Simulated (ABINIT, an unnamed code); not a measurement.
# BaSnF6 (R-3): one start, several treatments of the self-energy, part 2 of 2

Aim: compare treatments of exchange, screening and correlation for the gap of BaSnF6 (R-3).

ABINIT 10.8.3; PBEsol and many-body steps on it, plane waves. Known limits of the many-body steps: not at the basis limit; exchange with frozen shells missing; no spin-orbit coupling; coarse k mesh.

So far. Step 5 (G0W0, von der Linden-Horsch plasmon pole): Against G0W0 in ABINIT (2×2×2 mesh, 110 bands, screening to 114.3 eV, Godby-Needs plasmon pole), the gap moves by +0.266 eV. Step 6 (G0W0, Engel-Farid plasmon pole): Against G0W0 in ABINIT (2×2×2 mesh, 110 bands, screening to 114.3 eV, Godby-Needs plasmon pole), the gap moves by +0.033 eV.

## 7. One-shot COHSEX

This step: one-shot COHSEX on PBEsol, plane waves, norm-conserving pseudopotentials.

run.abi

```
acell 3*1.0 Angstrom
rprim 
  3.701286472037 2.136938740979 2.468737320700
  -3.701286472037 2.136938740979 2.468737320700
  0.000000000000 -4.273877481957 2.468737320700
ntypat 3
znucl 56 50 9
natom 8
typat 1 2 3 3 3 3 3 3
xred 
  0.000000000000 0.000000000000 0.000000000000
  0.500000000000 0.500000000000 0.500000000000
  0.270237980000 0.163880790000 0.569378450000
  0.569378450000 0.270237980000 0.163880790000
  0.836119210000 0.430621550000 0.729762020000
  0.430621550000 0.729762020000 0.836119210000
  0.729762020000 0.836119210000 0.430621550000
  0.163880790000 0.569378450000 0.270237980000
pp_dirpath "pseudos"
pseudos "Ba.upf, Sn.upf, F.upf"
ecut 36
ngkpt 2 2 2
nshiftk 1
shiftk 0 0 0
kptopt 1
chksymbreak 0
istwfk *1
occopt 1
irdwfk 1
optdriver 4
nband 110
gwcalctyp 7
ecutsigx 36
symsigma 1
nkptgw 2
kptgw 
  0.5000000000 0.0000000000 0.0000000000
  0.0000000000 0.0000000000 0.0000000000
bdgw 
  32 35
  31 36
ecuteps 4.2
irdscr 1
indata_prefix "in"
outdata_prefix "out"
tmpdata_prefix "tmp"
```

Launch:

```console
$ OMP_NUM_THREADS=1 mpirun -n 4 abinit run.abi > log
```

Numbers of over 12 decimals in the logs are rounded to 6 here.

Output:

```text
.Version 10.8.3 of ABINIT. v10.8.2 released Aug 2026.

 Symmetries : space group R-3 (#148); Bravais hR (rhombohedral)
[... echo of the input left out ...]
== DATASET  1 ==================================================================
-   mpi_nproc: 4, omp_nthreads: 1 (-1 if OMP is not activated)

--- !DatasetInfo
iteration_state: {dtset: 1, }
dimensions: {natom: 8, nkpt: 4, mband: 110, nsppol: 1, nspinor: 1, nspden: 1, mpw: 8173, }
cutoff_energies: {ecut:  36.0, pawecutdg:  -1.0, }
[...]
Band     E0 <VxcDFT>   SigX SigC(E0)      Z dSigC/dE  Sig(E)    E-E0       E
[...]
35  10.112 -12.037  -6.792  -3.995   1.000   0.000 -10.787   1.250  11.362
       36  10.112 -12.037  -6.792  -3.995   1.000   0.000 -10.787   1.250  11.362

== END DATASET(S) ==============================================================
================================================================================

 -outvars: echo values of variables after computation  --------
           etotal      0.0000000000E+00
            nband         110
             nkpt           4
          spgroup         148
 [... the other variables as echoed above ...]

 Calculation completed.
```

This step gave:

* quasiparticle gap on the points computed: 9.959 eV
* starting gap on the mesh: 5.296 eV
* k of the valence top: 0.5, 0, 0
* k of the conduction bottom: 0, 0, 0
* least direct quasiparticle gap on the computed points: 10.00 eV

Against G0W0 in ABINIT (2×2×2 mesh, 110 bands, screening to 114.3 eV, Godby-Needs plasmon pole), the gap moves by +1.051 eV.

## 8. One-shot Hartree-Fock

This step: one-shot Hartree-Fock on PBEsol, plane waves, norm-conserving pseudopotentials.

run.abi: that of step 7 with these lines changed.

```diff
@@ -30,4 +30,4 @@
 optdriver 4
-nband 110
-gwcalctyp 7
+nband 37
+gwcalctyp 5
 ecutsigx 36
@@ -41,4 +41,4 @@
   31 36
-ecuteps 4.2
-irdscr 1
+ixc_sigma 40
+fftgw 31
 indata_prefix "in"
```

Output:

```text
.Version 10.8.3 of ABINIT. v10.8.2 released Aug 2026.

 Symmetries : space group R-3 (#148); Bravais hR (rhombohedral)
[... echo of the input left out ...]
== DATASET  1 ==================================================================
-   mpi_nproc: 4, omp_nthreads: 1 (-1 if OMP is not activated)

--- !DatasetInfo
iteration_state: {dtset: 1, }
dimensions: {natom: 8, nkpt: 4, mband: 37, nsppol: 1, nspinor: 1, nspden: 1, mpw: 8173, }
cutoff_energies: {ecut:  36.0, pawecutdg:  -1.0, }
[...]
Band     E0 <VxcDFT>   SigX SigC(E0)      Z dSigC/dE  Sig(E)    E-E0       E
[...]
35  10.112 -12.037  -6.792   0.000   1.000   0.000  -6.792   5.245  15.357
       36  10.112 -12.037  -6.792   0.000   1.000   0.000  -6.792   5.245  15.357

== END DATASET(S) ==============================================================
================================================================================

 -outvars: echo values of variables after computation  --------
           etotal      0.0000000000E+00
            nband          37
             nkpt           4
          spgroup         148
 [... the other variables as echoed above ...]

 Calculation completed.
```

This step gave:

```
quasiparticle gap on the points computed              : 17.46 eV
starting gap on the mesh                              : 5.296 eV
k of the valence top                                  : 0, 0, 0
k of the conduction bottom                            : 0, 0, 0
least direct quasiparticle gap on the computed points : 17.46 eV
```

Against G0W0 in ABINIT (2×2×2 mesh, 110 bands, screening to 114.3 eV, Godby-Needs plasmon pole), the gap moves by +8.552 eV.

## 9. Screening, 2×2×2 mesh, 110 bands, screening to 114.3 eV

This step: RPA screening on PBEsol, plane waves, norm-conserving pseudopotentials.

run.abi: that of step 8 with these lines changed.

```diff
@@ -29,16 +29,14 @@
 irdwfk 1
-optdriver 4
-nband 37
-gwcalctyp 5
-ecutsigx 36
-symsigma 1
-nkptgw 2
-kptgw 
-  0.5000000000 0.0000000000 0.0000000000
-  0.0000000000 0.0000000000 0.0000000000
-bdgw 
-  32 35
-  31 36
-ixc_sigma 40
-fftgw 31
+optdriver 3
+nband 110
+ecuteps 4.2
+inclvkb 2
+awtr 1
+symchi 1
+gwcalctyp 2
+nfreqre 16
+freqremax 40 eV
+nfreqim 8
+spmeth 1
+nomegasf 120
 indata_prefix "in"
```

Output:

```text
.Version 10.8.3 of ABINIT. v10.8.2 released Aug 2026.

 Symmetries : space group R-3 (#148); Bravais hR (rhombohedral)
[... echo of the input left out ...]
== DATASET  1 ==================================================================
-   mpi_nproc: 4, omp_nthreads: 1 (-1 if OMP is not activated)

--- !DatasetInfo
iteration_state: {dtset: 1, }
dimensions: {natom: 8, nkpt: 4, mband: 110, nsppol: 1, nspinor: 1, nspden: 1, mpw: 8173, }
cutoff_energies: {ecut:  36.0, pawecutdg:  -1.0, }
electrons: {nelect:   6.60000000E+01, charge:   0.00000000E+00, occopt:   1.00000000E+00, tsmear:   1.00000000E-02, }

 SCREENING: Calculation of the susceptibility and dielectric matrices

 Based on a program developped by R.W. Godby, V. Olevano, G. Onida, and L. Reining.
 Incorporated in ABINIT by V. Olevano, G.-M. Rignanese, and M. Torrent.
.Using double precision arithmetic ; gwpc =  8

[... cell and pseudopotentials left out ...]
--------------------------------------------------------------------------------

 ==== K-mesh for the wavefunctions ====
 Number of points in the irreducible wedge :     4
[... list of points left out ...]
 Together with  6 symmetry operations and time-reversal symmetry
 yields     8 points in the full Brillouin Zone.

 ==== Q-mesh for the screening function ====
 Number of points in the irreducible wedge :     4
[... list of points left out ...]
 Together with  6 symmetry operations and time-reversal symmetry
 yields     8 points in the full Brillouin Zone.

 setmesh: FFT mesh size selected  =    36x   36x   36
          total number of points  =        46656

 vcoul_init : cutoff-mode = AUXILIARY_FUNCTION
 q-points for optical limit:   1
     1)      0.000010    0.000020    0.000030

- screening: taking advantage of time-reversal symmetry
- Maximum band index for partially occupied states nbvw = 33
- Remaining bands to be divided among processors   nbcw = 77
- Number of bands treated by each node ~19

 Number of electrons calculated from density =   66.0000; Expected =   66.0000
 average of density, n =  0.083479
 r_s =    1.4194
 omega_plasma =   27.8704 [eV]

 calculating chi0 at frequencies [eV] :
  1    0.000000E+00    0.000000E+00
  2    2.666667E+00    0.000000E+00
  3    5.333333E+00    0.000000E+00
[...]
23    0.000000E+00    7.098116E+01
 24    0.000000E+00    9.994224E+01

--------------------------------------------------------------------------------
  q-point number  1        q = ( 0.000000, 0.000000, 0.000000) [r.l.u.]
--------------------------------------------------------------------------------
[... chi0 elements left out ...]
  [... further frequencies ...]

 No. of calculated frequencies >  15, stop printing
 For q-point:  0.000010 0.000020 0.000030
  dielectric constant =   2.4239
  dielectric constant without local fields =   2.6416

  Average fulfillment of the sum rule on Im[epsilon] for q-point    1 :     40.38  [%]
[... wings left out ...]
  q-point number  2        q = ( 0.500000, 0.000000, 0.000000) [r.l.u.]
--------------------------------------------------------------------------------
[... chi0 elements left out ...]
  [... further frequencies ...]

 No. of calculated frequencies >  15, stop printing
  Average fulfillment of the sum rule on Im[epsilon] for q-point    2 :     47.62  [%]

 [... 2 further q-points ...]
```

Numbers from this step:

```
ε∞ with local fields, on this mesh, along the program's q direction : 2.424
the same without local fields                                       : 2.642
plasma frequency                                                    : 27.87 eV
plane waves in the screening matrix                                 : 335
```

## 10. G0W0, contour deformation

This step: G0W0 on PBEsol, plane waves, norm-conserving pseudopotentials.

run.abi: that of step 9 with these lines changed.

```diff
@@ -29,14 +29,16 @@
 irdwfk 1
-optdriver 3
+optdriver 4
 nband 110
+gwcalctyp 2
+ecutsigx 36
+symsigma 1
+nkptgw 2
+kptgw 
+  0.5000000000 0.0000000000 0.0000000000
+  0.0000000000 0.0000000000 0.0000000000
+bdgw 
+  32 35
+  31 36
 ecuteps 4.2
-inclvkb 2
-awtr 1
-symchi 1
-gwcalctyp 2
-nfreqre 16
-freqremax 40 eV
-nfreqim 8
-spmeth 1
-nomegasf 120
+irdscr 1
 indata_prefix "in"
```

Output:

```text
.Version 10.8.3 of ABINIT. v10.8.2 released Aug 2026.

 Symmetries : space group R-3 (#148); Bravais hR (rhombohedral)
[... echo of the input left out ...]
== DATASET  1 ==================================================================
-   mpi_nproc: 4, omp_nthreads: 1 (-1 if OMP is not activated)

--- !DatasetInfo
iteration_state: {dtset: 1, }
dimensions: {natom: 8, nkpt: 4, mband: 110, nsppol: 1, nspinor: 1, nspden: 1, mpw: 8173, }
cutoff_energies: {ecut:  36.0, pawecutdg:  -1.0, }
[...]
Band     E0 <VxcDFT>   SigX SigC(E0)      Z dSigC/dE  Sig(E)    E-E0       E
[...]
36  10.112 -12.037  -6.792  -2.793   0.866  -0.155  -9.915   2.123  12.235
       36   0.000   0.000   0.000  -0.001   0.000   0.000  -0.001  -0.001  -0.001

== END DATASET(S) ==============================================================
================================================================================

 -outvars: echo values of variables after computation  --------
           etotal      0.0000000000E+00
            nband         110
             nkpt           4
          spgroup         148
 [... the other variables as echoed above ...]

 Calculation completed.
```

Numbers from this step:

```yaml
g0w0_gap_on_the_points_computed: 8.869 eV
starting_gap_on_the_mesh: 5.296 eV
k_of_the_valence_top: 0.5, 0, 0
k_of_the_conduction_bottom: 0, 0, 0
least_direct_g0w0_gap_on_the_computed_points: 8.909 eV
```

Against G0W0 in ABINIT (2×2×2 mesh, 110 bands, screening to 114.3 eV, Godby-Needs plasmon pole), the gap moves by −0.039 eV.

## 11. Side by side

```csv
run,mesh,bands,screening cutoff (eV),DFT gap (eV),gap on the mesh (eV),direct (eV),ε∞ used
"G0W0, Godby-Needs plasmon pole",2×2×2,110,114.3,5.296,8.908,8.947,2.42
"G0W0, von der Linden-Horsch plasmon pole",2×2×2,110,114.3,5.296,9.174,9.210,2.42
"G0W0, Engel-Farid plasmon pole",2×2×2,110,114.3,5.296,8.941,8.981,2.42
one-shot COHSEX,2×2×2,110,114.3,5.296,9.959,10.002,2.42
one-shot Hartree-Fock,2×2×2,-,-,5.296,17.460,17.460,-
"G0W0, contour deformation",2×2×2,110,114.3,5.296,8.869,8.909,2.42
```

## 12. Summary of results

| Item | Value |
| --- | --- |
| G0W0, Godby-Needs plasmon pole | 8.908 eV |
| G0W0, von der Linden-Horsch plasmon pole | 9.174 eV |
| G0W0, Engel-Farid plasmon pole | 8.941 eV |
| one-shot COHSEX | 9.959 eV |
| one-shot Hartree-Fock | 17.460 eV |
| G0W0, contour deformation | 8.869 eV |
| known limits | not at the basis limit; exchange with frozen shells missing; no spin-orbit coupling; coarse k mesh |

G0W0, von der Linden-Horsch plasmon pole: +0.266 eV against G0W0, Godby-Needs plasmon pole. G0W0, Engel-Farid plasmon pole: +0.033 eV against G0W0, Godby-Needs plasmon pole. One-shot COHSEX: +1.051 eV against G0W0, Godby-Needs plasmon pole. One-shot Hartree-Fock: +8.552 eV against G0W0, Godby-Needs plasmon pole. G0W0, contour deformation: −0.039 eV against G0W0, Godby-Needs plasmon pole. Bare exchange alone opens the gap to 17.46 eV; against G0W0, correlation takes back 8.55 eV. Static COHSEX lies above G0W0: it lacks the factor Z and overstates the Coulomb hole of the filled states. Bands and cutoff are finite, so the gap is not at the basis limit. The miss can reach some tenths of an eV and take either sign; the mesh is an error of its own. In the G0W0 runs levels were corrected at 2 k points alone, so a gap called «on the mesh» is the least over those, and an edge elsewhere would be missed. The 2×2×2 mesh is coarse for this cell, which bears on the long-range parts of exchange and screening. The norm-conserving file of at least one element keeps a d shell over frozen s and p shells of the same row. Exchange with those shells is missing from the self-energy, an error of 0.3 to 0.9 eV in cases checked, whose sign depends on which edge lies on those atoms. The many-body steps are scalar-relativistic: spin-orbit coupling is not in them.

[Paths, hosts, dates, memory and timing lines, banners, echoed tables and standing remarks are left out of the program output.]

[Logs are printed without paths, hosts, clocks, repeated set-up lines and the standing remarks that a program may print on its own settings, such as how far it seeks lower states.]

[Runs of the session that timed out or met a known fault of the program may be left out.]

[Hosts, paths, dates, database ids (printed as entryN), source tags and the programs' standing remarks are cut or masked in the printed files.]

[G0W0 gaps are taken among the corrected bands and points alone; a level outside them can change the order at an edge.]

[Where the unnamed code stands beside ABINIT at settings called matched, ABINIT's density can come from a denser mesh and the files from another edition; pairs whose starting gaps differed by over 0.03 eV were left out, so agreement reads better than it is.]
